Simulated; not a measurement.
# LaMnSi2: which magnetic order is lowest

Wanted: the moments of LaMnSi2 and the energy of each order that was tried.

Main program and level: unnamed code; PBE; plane-wave spin-polarised DFT, collinear, PAW, self-consistent single point; PAW set soft_1.

**1. Set-up**

Symmetry: Cmcm, No. 63, orthorhombic system. Conventional cell: a = 4.191 Å, b = 17.680 Å, c = 4.073 Å, α = 90.00°, β = 90.00°, γ = 90.00°. La has 11 Si at 3.11 to 3.73 Å and 4 Mn at 3.28 to 3.30 Å nearest. Nearest to Mn lie 4 Si at 2.33 to 2.42 Å and 4 Mn at 2.92 Å and 4 La at 3.28 to 3.30 Å. Si has 3 Si at 2.46 to 2.58 Å and 6 La at 3.11 to 3.38 Å nearest. Nearest to Si lie 4 Mn at 2.33 to 2.42 Å and 5 Si at 2.46 to 3.74 Å and 5 La at 3.24 to 3.73 Å. Farther neighbours are not listed.

**2. Start 1: ferro ++**

A self-consistent run from these starting moments shows which magnetic state they lead to.

All moments start parallel, the simplest order.

File input.yaml:

```yaml
crystal:
  lattice:
    - [2.0955, -8.84, 0.0]
    - [2.0955, 8.84, 0.0]
    - [0.0, 0.0, 4.073]
  atoms:
    - { symbol: La, position: [0.8948, 0.1052, 0.25] }
    - { symbol: La, position: [0.1052, 0.8948, 0.75] }
    - { symbol: Mn, position: [0.2522, 0.7478, 0.25], spin: 3.5 }
    - { symbol: Mn, position: [0.7478, 0.2522, 0.75], spin: 3.5 }
    - { symbol: Si, position: [0.545, 0.455, 0.25] }
    - { symbol: Si, position: [0.455, 0.545, 0.75] }
    - { symbol: Si, position: [0.684, 0.316, 0.25] }
    - { symbol: Si, position: [0.316, 0.684, 0.75] }
magnetization:
  spin_polarized: true
kpoints:
  mp_grid: { grid: [8, 8, 8] }
hamiltonian:
  xc: pbe
  pseudopotentials: { kind: paw, paw: { folder: soft_1 } }
scf:
  occupations: { method: fermi_dirac, width: 0.05 }
  lower_state_search: "off"
checkpoint:
  write: ground.run
  compress: false
  write_wavefunctions: false
  write_every: 100000
output:
  write_density: true
  write_potential: true
  elf: true
  volumetric_format: npy
```

Run with:

```bash
> dft run input.yaml --threads 4 --pin off --max-ram 15360MiB --backend cpu --events-out ev --progress --plain --runs-dir out
```

Numbers of over 12 decimals in the logs are rounded to 6 here.

Output:

```text
basis.fft_grid_basis auto: the FFT boxes are laid along the combinations [[1, 1, 0], [0, 1, 0], [0, 0, 1]] of the cell's own vectors, 4.191, 9.085 and 4.073 Å long. The dense box has 30×64×30 points. Along the cell's own vectors, as sized, it would have 64×64×30, 2.13 times as many. Of the 8 symmetry operations that the crystal satisfies within crystal.symmetry.tolerance (time reversal apart; of a slab, those that ke [...]
Engine: dft, aarch64-unknown-linux-gnu
Pseudopotentials: kind: paw
Pseudopotential: La, paw, valence charge 11, recommended cutoff 420 eV (normal), soft_1/La.paw
Pseudopotential: Mn, paw, valence charge 15, recommended cutoff 420 eV (normal), soft_1/Mn.paw
Pseudopotential: Si, paw, valence charge 4, recommended cutoff 420 eV (normal), soft_1/Si.paw
Functional definition: PBE
  parameter kappa = 0.804
  parameter beta = 0.066725
  exchange = pbe_x(kappa = kappa, mu = beta*pi^2/3)
  correlation = pbe_c(beta = beta)
Crystal: 8 atoms, lattice volume = 150.898 Å³
Basis set: ecut = 420 eV, 2947 PW (Γ), FFT grids on a1+a2, a2, a3
Bands: 46, of which v1, the nominal top of the filled ones, is band 34 counted from 1 (33 counted from 0)
Symmetry: 8 space group operations
Space group: Cmcm (ITA 63), of the structure as read, at distance tolerance 5.3e-5 Å
Magnetic group: BNS 63.457 (UNI 555), of the structure as read, at distance tolerance 5.3e-5 Å
k-points: 105 of 512
Non-local potential: La, projectors of the file, l = 0: 3, l = 1: 2, l = 2: 2, l = 3: 3
Non-local potential: Mn, projectors of the file, l = 0: 3, l = 1: 2, l = 2: 3, l = 3: 1
Non-local potential: Si, projectors of the file, l = 0: 2, l = 1: 2, l = 2: 1
PAW form: soft (Blöchl's): semilocal exchange-correlation on the pseudo side does not see the compensation charge
PAW one-centre angular grid: La, 590 points (default); XC on 64 Gauss nodes
PAW one-centre angular grid: Mn, 590 points (default); XC on 64 Gauss nodes
PAW one-centre angular grid: Si, 110 points (default); XC on 64 Gauss nodes
Initial density: superposition of atomic densities (chi_scale 0.1, normalization cell, long waves kept (reshape's long-wave potential 0.28 eV rms))
Starting moments: Σ|m| = 7 μB on 2 of 8 sites
Initial wavefunctions: pseudopotential atomic-orbital guess
Functional: x = pbe(κ = 0.804, μ = 0.219515), c = pbe(β = 0.066725)
SCF iter   1: F=—  HF=-22848.542933 eV  |F-HF|=—  |Δ(HF+E_count)|=         —  Δρ=1.04e-1 (↑1.04e-1 ↓3.13e-2)  dr2=5.12e1  dr2_m=2.02e0  M=5.158 μB ∫|m|=5.756 μB  β_m=0.30  ethr=3.10e-3  ⟨swp⟩=6.9  Hψ=42282  notcnv=0
preconditioner: auto → Kerker (q_TF=auto, 2.389 Å⁻¹)  [metal: Δε(μ)=0.010 eV  Ē_g=8.412 eV  σ=0.050 eV  W_gap=0.05  n_scr=36 (ndim 8)  ℏωp=20.9 eV  f_vac=0.000  D(μ)=5.89/eV (n_scr^D=48)]
spin=Collinear: Kerker preconditioning applied to the charge; magnetization (m = ρ↑ − ρ↓) channel mixes plain (no charge-response kernel on spin).
SCF iter   2: F=—  HF=-22846.487556 eV  |F-HF|=—  |Δ(HF+E_count)|=    2.06e0  Δρ=6.32e-2 (↑2.79e-2 ↓6.32e-2)  dr2=1.14e1  dr2_m=6.17e-1  M=5.001 μB ∫|m|=5.884 μB  β_m=0.30  ethr=3.10e-3  ⟨swp⟩=6.2  Hψ=32413  notcnv=0  defer=584
Mixer restart at iter 2: flushing history
spin-set hold released at iteration 2 (the charge has settled, or the pull on large starting moments outlasts its swing): the magnetisation degrees of freedom join the quasi-Newton model from the next iteration; the mixer history was flushed
SCF iter   3: F=—  HF=-22846.045581 eV  |F-HF|=—  |Δ(HF+E_count)|=   4.42e-1  Δρ=5.21e-2 (↑5.21e-2 ↓1.03e-2)  dr2=7.16e0  dr2_m=1.08e0  M=4.727 μB ∫|m|=5.630 μB  β_m=0.27  ethr=3.10e-3  ⟨swp⟩=5.5  Hψ=28665  notcnv=0  defer=691
SCF iter   4: F=—  HF=-22845.705031 eV  |F-HF|=—  |Δ(HF+E_count)|=   3.41e-1  Δρ=2.41e-2 (↑1.58e-2 ↓2.41e-2)  dr2=4.46e-1  dr2_m=4.73e-1  M=4.722 μB ∫|m|=5.709 μB  β_m=0.20  ethr=3.10e-3  ⟨swp⟩=4.2  Hψ=18541  notcnv=0  defer=590
SCF iter   5: F=—  HF=-22845.817006 eV  |F-HF|=—  |Δ(HF+E_count)|=   1.12e-1  Δρ=2.24e-2 (↑1.40e-2 ↓2.24e-2)  dr2=2.66e-1  dr2_m=4.17e-1  M=4.384 μB ∫|m|=5.435 μB  β_m=0.18  ethr=6.57e-4  ⟨swp⟩=3.7  Hψ=12676  notcnv=0  defer=602
SCF iter   6: F=—  HF=-22845.978081 eV  |F-HF|=—  |Δ(HF+E_count)|=   1.61e-1  Δρ=1.40e-2 (↑1.40e-2 ↓1.33e-2)  dr2=3.46e-2  dr2_m=2.51e-1  M=3.851 μB ∫|m|=4.882 μB  β_m=0.31  ethr=3.91e-4  ⟨swp⟩=4.6  Hψ=16308  notcnv=0  defer=602
SCF iter   7: F=—  HF=-22846.108102 eV  |F-HF|=—  |Δ(HF+E_count)|=   1.30e-1  Δρ=5.95e-3 (↑3.35e-3 ↓5.95e-3)  dr2=2.26e-1  dr2_m=1.42e-2  M=3.404 μB ∫|m|=4.125 μB  β_m=0.58  ethr=5.09e-5  ⟨swp⟩=4.8  Hψ=23890  notcnv=0  defer=570
SCF iter   8: F=—  HF=-22845.967432 eV  |F-HF|=—  |Δ(HF+E_count)|=   1.41e-1  Δρ=2.55e-2 (↑2.55e-2 ↓4.94e-3)  dr2=1.71e0  dr2_m=2.40e-1  M=2.588 μB ∫|m|=2.867 μB  β_m=0.59  ethr=5.09e-5  ⟨swp⟩=4.9  Hψ=25687  notcnv=0  defer=585  recentre
SCF iter   9: F=—  HF=-22846.060632 eV  |F-HF|=—  |Δ(HF+E_count)|=   9.32e-2  Δρ=8.91e-3 (↑4.63e-3 ↓8.91e-3)  dr2=3.08e-2  dr2_m=6.13e-2  M=3.278 μB ∫|m|=3.787 μB  β_m=0.51  ethr=5.09e-5  ⟨swp⟩=5.4  Hψ=24447  notcnv=0  defer=623
SCF iter  10: F=—  HF=-22846.077297 eV  |F-HF|=—  |Δ(HF+E_count)|=   1.67e-2  Δρ=3.58e-3 (↑1.82e-3 ↓3.58e-3)  dr2=5.30e-3  dr2_m=9.46e-3  M=3.388 μB ∫|m|=3.993 μB  β_m=0.75  ethr=4.53e-5  ⟨swp⟩=2.6  Hψ=13776  notcnv=0  defer=601
SCF iter  11: F=—  HF=-22846.079302 eV  |F-HF|=—  |Δ(HF+E_count)|=   2.01e-3  Δρ=1.25e-3 (↑9.03e-4 ↓1.25e-3)  dr2=3.31e-4  dr2_m=1.53e-3  M=3.423 μB ∫|m|=4.064 μB  β_m=0.88  ethr=7.80e-6  ⟨swp⟩=2.1  Hψ=11660  notcnv=0  defer=595
SCF iter  12: F=—  HF=-22846.079845 eV  |F-HF|=—  |Δ(HF+E_count)|=   5.43e-4  Δρ=1.51e-4 (↑5.15e-5 ↓1.51e-4)  dr2=5.55e-5  dr2_m=7.08e-6  M=3.449 μB ∫|m|=4.113 μB  β_m=0.91  ethr=4.87e-7  ⟨swp⟩=2.9  Hψ=16480  notcnv=0  defer=592
SCF iter  13: F=—  HF=-22846.079841 eV  |F-HF|=—  |Δ(HF+E_count)|=   4.40e-6  Δρ=2.77e-5 (↑2.21e-5 ↓2.77e-5)  dr2=4.96e-6  dr2_m=1.66e-7  M=3.450 μB ∫|m|=4.115 μB  β_m=0.95  ethr=8.17e-8  ⟨swp⟩=2.1  Hψ=13310  notcnv=0  defer=592
iter 14 did not close the SCF: its close was put off for a magnetic moment that had not settled (scf_convergence_deferred on its scf_iter line)
SCF iter  14: F=-22846.079841 eV  HF=-22846.079841 eV  |F-HF|=3.27e-9  |Δ(HF+E_count)|=   1.68e-7  Δρ=7.48e-6 (↑7.48e-6 ↓7.13e-6)  dr2=6.46e-8  dr2_m=5.39e-8  M=3.449 μB ∫|m|=4.114 μB  β_m=0.98  ethr=1.47e-10  ⟨swp⟩=13.7  Hψ=51461  notcnv=0
SCF iter  15: F=-22846.079841 eV  HF=-22846.079841 eV  |F-HF|=7.70e-9  |Δ(HF+E_count)|=   3.74e-8  Δρ=2.85e-6 (↑1.26e-6 ↓2.85e-6)  dr2=1.42e-8  dr2_m=2.86e-9  M=3.450 μB ∫|m|=4.114 μB  ethr=9.50e-11  ⟨swp⟩=1.0  Hψ=26206  notcnv=0
SCF 1 converged in 15 iterations: F = -22846.079841 eV  dr2 = 1.42e-8
  greatest PAW one-centre occupation: 1.000 electrons in one spin orbital (limit 2), on the Mn atom at site 3 (counted from 0), in its partial waves of l = 0
SCF converged after 15 iterations
Magnetization: 3.4495 μB (35.7248 up, 32.2752 down)
Absolute magnetization: 4.1194 μB (∫|ρ↑−ρ↓|, with the PAW one-centre terms)
Spin contamination: 0.2319 ħ² per cell (⟨S²⟩ above its minimum at these occupations)
Per-site moments (μB) at R_I (Å): [(-0.00924303, 1.282820), (-0.00924303, 1.282820), (1.713781, 0.960309), (1.713781, 0.960309), (-0.00720958, 1.013727), (-0.00720958, 1.013727), (-0.062720, 0.960309), (-0.062720, 0.960309)]
Free energy (F): -22846.079841 eV
Harris-Foulkes:  -22846.079841 eV  (|F-HF|=7.70e-9)
Internal energy: -22846.050059 eV  (E = F + TS)
E sigma→0 (E₀):  -22846.064950 eV
Entropy (-TS):   -0.029782 eV (-3.723 meV/atom)
Fermi energy:    11.905685 eV
--- Per-component energies (eV) ---
  E_band       = -518.850389
  E_kinetic    = 1178.516180
  E_local      = -7983.753066  (includes V_loc(G=0)·N_el)
  E_nonlocal   = 1178.544541
  E_hartree    = 3362.943413
  E_xc         = -734.680503
  E_vxc        = -766.691718  (∫ρ·V_xc dr)
  E_paw        = -15532.859228  (= ΣΔE_a)
  E_vpaw       = -851.345173  (= ΣTr[D̂ρ^β])
  E_aug_tail   = 0.000357  (compensation charges beyond the density's cutoff)
  E_ewald      = -4314.761753
  E_smearing   = -0.029782  (= −TS)
  E_closure    = 0.000000  (closes the sum)
  Σ components = -22846.079841   (vs F -22846.079841, Δ=0.00e0)
--- Band table (eV; the first three rows and the last of 210) ---
  k-point 0 ↑: bands = [... 30 lower, 10.6418, 10.8980, 11.2000, 11.2617, 11.4523, 11.8275, 12.1690, 13.0404, ... 8 higher]
  k-point 1 ↑: bands = [... 30 lower, 10.5360, 10.8300, 11.0939, 11.2380, 11.2894, 12.1931, 12.2457, 12.7005, ... 8 higher]
  k-point 2 ↑: bands = [... 30 lower, 10.6490, 10.6609, 10.8557, 11.2218, 11.3506, 11.6024, 12.9673, 12.9680, ... 8 higher]
  k-point 104 ↓: bands = [... 30 lower, 11.4812, 11.4812, 11.7156, 11.7156, 11.9414, 11.9414, 13.4798, 13.4798, ... 8 higher]
```

Elapsed: 57 s, on 4 threads of Arm Neoverse V1, shared host; peak memory 1.2 GiB; 3.6 min of CPU time.

In the SCF lines HF is the Harris–Foulkes energy and dr2 the Hartree energy of the density residual, in eV; the loop may stop once dr2 is under the threshold and the program's other checks hold. Hψ counts applications of the Hamiltonian.

Site moment by atom:

```
atom  site moment (μB)
 La1             -0.01
 La2             -0.01
 Mn3              1.71
 Mn4              1.71
 Si5             -0.01
 Si6             -0.01
 Si7             -0.06
 Si8             -0.06
```

The run ends ferromagnetic, with moments up to 1.71 μB.

Spin density in the bc plane of the conventional cell at fractional x = 0.000, with atoms of La and Mn and Si within 0.2 Å of it.

Values in e/Å³, 6 rows by 16 columns, each cell a mean:
```
0.0 0.0 0.0 0.0 0.0 0.0 0.0 0.0 0.0 0.0 0.0 0.3 0.4 0.0 0.0 0.0
0.0 0.0 0.0 0.0 0.0 0.0 0.0 0.0 0.0 0.0 0.0 0.9 1.1 0.0 0.0 0.0
0.0 0.0 0.0 0.0 0.0 0.0 0.0 0.0 0.0 0.0 0.0 0.2 0.2 0.0 0.0 0.0
0.0 0.0 0.0 0.3 0.4 0.0 0.0 0.0 0.0 0.0 0.0 0.0 0.0 0.0 0.0 0.0
0.0 0.0 0.0 0.7 1.3 0.0 0.0 0.0 0.0 0.0 0.0 0.0 0.0 0.0 0.0 0.0
0.0 0.0 0.0 0.1 0.2 0.0 0.0 0.0 0.0 0.0 0.0 0.0 0.0 0.0 0.0 0.0
```
Columns run along b (17.7 Å), rows up along c (4.1 Å), edges of the conventional cell, whose origin can differ from the input's. Atoms in or near the plane, at fractional coordinates: La at (0.11, 0.75), La at (0.89, 0.25), Mn at (0.75, 0.75), Mn at (0.25, 0.25), Si at (0.45, 0.75), Si at (0.55, 0.25), Si at (0.32, 0.75), Si at (0.68, 0.25).

Valence density in the bc plane of the conventional cell at fractional x = 0.000, with atoms of La and Mn and Si within 0.2 Å of it. It is the smooth field of the valence electrons, not physical close to the nuclei.

Ten steps, logarithmic in the rise over the least value, from '0' (0 e/Å³) to '9' (24 e/Å³), each cell a mean:
```
00134431001122111111111110000112442100111000
00344442000111111111111100000015885200000000
01344442000110011211011000000015996200000000
00244432000111111111111100000014674100000000
00123321001122111111111111000112321000121100
00001100014432100000111111111122110002343200
00000000147862100000011111111111110013444310
00000000148973100000011001211101110013444420
00000000136752100000011111111111110013444310
00012210012322110001111111111122110001333100
```
Columns run along b (17.7 Å), rows up along c (4.1 Å), edges of the conventional cell, whose origin can differ from the input's. Atoms in or near the plane, at fractional coordinates: La at (0.11, 0.75), La at (0.89, 0.25), Mn at (0.75, 0.75), Mn at (0.25, 0.25), Si at (0.45, 0.75), Si at (0.55, 0.25), Si at (0.32, 0.75), Si at (0.68, 0.25).

ELF in the bc plane of the conventional cell at fractional x = 0.000, with atoms of La and Mn and Si within 0.2 Å of it. It is the smooth field of the valence electrons, not physical close to the nuclei.

Ten even steps from '0' (0.07) to '9' (0.79), each cell a mean:
```
00599983012478777787799865335753331111232100
02884596014664458985457532113423674222000121
03971396114654458985546521013324885233101232
01797895024676568886578643224533553121000111
00389962111358986677899876446874211112465200
00013211112324764346789877877787632116999720
12110012226752342112476557997445653039746950
13210023237962332112465456996444653039604960
01100012225532553224578657887556752128978940
00146531111236875457899977667887421114898510
```
Columns run along b (17.7 Å), rows up along c (4.1 Å), edges of the conventional cell, whose origin can differ from the input's. Atoms in or near the plane, at fractional coordinates: La at (0.11, 0.75), La at (0.89, 0.25), Mn at (0.75, 0.75), Mn at (0.25, 0.25), Si at (0.45, 0.75), Si at (0.55, 0.25), Si at (0.32, 0.75), Si at (0.68, 0.25).

**3. Run 2 (antiferro +−)**

Now an order with opposed moments, at the same cutoff and smearing.

input.yaml, as its differences from that of step 2:

```diff
@@ -9,3 +9,3 @@
     - { symbol: Mn, position: [0.2522, 0.7478, 0.25], spin: 3.5 }
-    - { symbol: Mn, position: [0.7478, 0.2522, 0.75], spin: 3.5 }
+    - { symbol: Mn, position: [0.7478, 0.2522, 0.75], spin: -3.5 }
     - { symbol: Si, position: [0.545, 0.455, 0.25] }
@@ -29,6 +29 @@
   write_every: 100000
-output:
-  write_density: true
-  write_potential: true
-  elf: true
-  volumetric_format: npy
```

Output:

```text
[...]
Crystal: 8 atoms, lattice volume = 150.898 Å³
Basis set: ecut = 420 eV, 2947 PW (Γ), FFT grids on a1+a2, a2, a3
Bands: 46, of which v1, the nominal top of the filled ones, is band 34 counted from 1 (33 counted from 0)
Symmetry: 4 space group operations
[...]
k-points: 105 of 512 (time reversal used)
[...]
Starting moments: Σ|m| = 7 μB on 2 of 8 sites
Starting magnetic order: antiferromagnet; an inversion exchanges its spin sublattices: spin-degenerate at every k-point
[...]
SCF iter   1: F=—  HF=-22848.842961 eV  |F-HF|=—  |Δ(HF+E_count)|=         —  Δρ=7.83e-2 (↑7.83e-2 ↓7.83e-2)  dr2=5.74e1  dr2_m=1.78e0  M=0.000 μB ∫|m|=6.068 μB  β_m=0.30  ethr=3.10e-3  ⟨swp⟩=7.0  Hψ=43606  notcnv=0
[...]
SCF iter  19: F=-22845.875401 eV  HF=-22845.875401 eV  |F-HF|=6.17e-9  |Δ(HF+E_count)|=   3.70e-7  Δρ=8.90e-7 (↑8.90e-7 ↓6.43e-7)  dr2=6.36e-9  dr2_m=3.68e-11  M=-0.000 μB ∫|m|=5.345 μB  ethr=2.97e-11  ⟨swp⟩=1.0  Hψ=29360  notcnv=0
SCF 1 converged in 19 iterations: F = -22845.875401 eV  dr2 = 6.36e-9
[...]
SCF converged after 19 iterations
an eigenvalue changed by more than its tolerance at an iteration that met the thresholds in force, so the SCF went on 2 times, its first undamped step at iteration 17: the last check found none over its tolerance
Magnetization: -0.0000 μB (34.0000 up, 34.0000 down)
Absolute magnetization: 5.3550 μB (∫|ρ↑−ρ↓|, with the PAW one-centre terms)
[...]
Per-site moments (μB) at R_I (Å): [(0.000815324, 1.282820), (-0.00081534, 1.282820), (2.173182, 0.960309), (-2.173185, 0.960309), (0.00176124, 1.013727), (-0.00176134, 1.013727), (0.00387917, 0.960309), (-0.00387928, 0.960309)]
Free energy (F): -22845.875401 eV
[...]
Internal energy: -22845.827601 eV  (E = F + TS)
E sigma→0 (E₀):  -22845.851501 eV
Entropy (-TS):   -0.047800 eV (-5.975 meV/atom)
Fermi energy:    11.937599 eV
[...]
```

Elapsed: 97 s, on 4 threads; peak memory 1.2 GiB.

Site moment by atom:

```
atom  site moment (μB)
 La1              0.00
 La2              0.00
 Mn3              2.17
 Mn4             -2.17
 Si5              0.00
 Si6              0.00
 Si7              0.00
 Si8              0.00
```

The run ends antiferromagnetic, with moments up to 2.17 μB, 25.6 meV an atom above the first run in free energy.

**4. Energies of the orders**

Lowest of the starts tried; no proof of the ground state. Ranking, by row:

```
 typed order        final state  order kept  energy over the lowest (meV an atom)  energy (meV a magnetic atom)  largest moment (μB)  net moment (μB a cell)  atoms
    ferro ++      ferromagnetic         yes                                     0                             0                1.714                    3.45      8
antiferro +-  antiferromagnetic         yes                                 25.55                         102.2                2.173                       0      8
```

**5. Outcome**

- lowest state found: ferromagnetic (typed ferro ++)
- largest site moment in that state: 1.71 μB
- net moment a cell in that state: 3.45 μB
- next state: antiferromagnetic, 102 meV a magnetic atom higher

What this shows: Of the runs that finished, the ferromagnetic state from the start «ferro ++» lies lowest, with moments up to 1.71 μB, 102 meV a magnetic atom below the next, an antiferromagnetic state. A coupling run on the lowest state with moments reads a negative rotation (-35 meV a cell at q = (0.38, -0.38, 0.00) of its cell, a point of a coarse mesh), so another order, collinear or not, may lie lower; for orders in the ranking the self-consistent energies outweigh this reading.

Caveats: Only free energies at a smearing of 0.05 eV are compared; with states at the Fermi level the differences shift at zero width. Only 2 distinct end states were reached, which is no proof of the ground state: further patterns and wavevectors are not in the ranking. The cell is a database entry; whether it is the phase that this substance takes at low temperature was not checked, so the results belong to this structure alone. The program's own search for lower states was off in the run that this rests on.

[Logs and program files are shortened in this print: banners, set-up blocks, solver, clock and traceback lines can be left out without a mark of their own.]

[Logs are printed without paths, hosts, clocks, repeated set-up lines and the standing remarks that a program may print on its own settings, such as how far it seeks lower states.]

[Hosts, paths, dates, database ids (printed as entryN), source tags and the programs' standing remarks are cut or masked in the printed files.]

[Where a cell is said to come from a database of computed structures, the database is the Materials Project.]
